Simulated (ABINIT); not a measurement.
# Calculated records

**A GW chain in ABINIT: Li3OBr (Pm-3m)**

It takes space group Pm-3m (No. 221, cubic). The conventional cell has a = 3.949 Å, b = 3.949 Å, c = 3.949 Å, α = 90.00°, β = 90.00°, γ = 90.00°. Nearest to Li lie 2 O at 1.97 Å and 8 Li at 2.79 Å and 4 Br at 2.79 Å. Nearest to Br lie 12 Li at 2.79 Å. O has 6 Li at 1.97 Å nearest. Farther neighbours and most contacts between anions are not listed.

```xyz
5
Lattice="3.9486 0.0000 0.0000 0.0000 3.9486 0.0000 0.0000 0.0000 3.9486" Properties=species:S:1:pos:R:3 pbc="T T T"
Li    1.9743    0.0000    0.0000
Li    0.0000    0.0000    1.9743
Li    0.0000    1.9743    0.0000
Br    1.9743    1.9743    1.9743
O     0.0000    0.0000    0.0000
```

```
method               : RPA screening on PBEsol with spin-orbit coupling, plane waves, norm-conserving pseudopotentials (and 2 further levels or steps)
program              : ABINIT 10.8.3
settings of one run  : cutoff 36 Ha, PseudoDojo fully relativistic 0.4 standard, norm-conserving, ngkpt (2, 2, 2), nband 82, ecuteps 3.6 Ha, shiftk (0, 0, 0), symchi 1, awtr 1, frequency ppm, 2×2×2 k-mesh
cost                 : 5 runs, 2.4 min in all on 4 MPI ranks of AMD EPYC 9R14 (Zen 4), shared host (the runs of this entry)
notes                : The program’s warnings: Neglecting <n,k|[Vnl,iqr]|m,k>. The cell and positions are those that the Materials Project relaxed with its own functionals (PBE, PBE+U or r2SCAN), kept fixed. Limits: screening head approximate. Only 2 of the mesh’s irreducible points were corrected, so a valley elsewhere could overtake. Bands and cutoff are finite, so the gap is not at the basis limit. The miss can reach some tenths of an eV and take either sign; the mesh is an error of its own. The 2×2×2 mesh is coarse for this cell, which bears on the long-range parts of exchange and screening.
PBEsol gap           : 4.29 eV, direct
G0W0 gap on the mesh : 5.83 eV
GW settings          : 2×2×2 mesh, 82 bands, screening to 98 eV, Godby-Needs plasmon pole
known limits         : not at the basis limit; screening head approximate; coarse k mesh
```

G0W0 moves the gap on the mesh from 4.29 eV to 5.83 eV (+1.54 eV), with Z of 0.77 and 0.84 at the edges. Local fields lower the RPA ε∞ on this mesh from 5.24 to 4.70; a Γ-centred mesh this coarse tends to raise both, most where the direct gap is narrow, while a short band sum lowers them.

[Paths, hosts, dates, memory and timing lines, banners, echoed tables and standing remarks are left out of the program output.]

[Logs are printed without paths, hosts, clocks, repeated set-up lines and the standing remarks that a program may print on its own settings, such as how far it seeks lower states.]

[Runs of the session that timed out or met a known fault of the program may be left out.]

[Hosts, paths, dates, database ids (printed as entryN), source tags and the programs' standing remarks are cut or masked in the printed files.]

[G0W0 gaps are taken among the corrected bands and points alone; a level outside them can change the order at an edge.]

[Where the unnamed code stands beside ABINIT at settings called matched, ABINIT's density can come from a denser mesh and the files from another edition; pairs whose starting gaps differed by over 0.03 eV were left out, so agreement reads better than it is.]
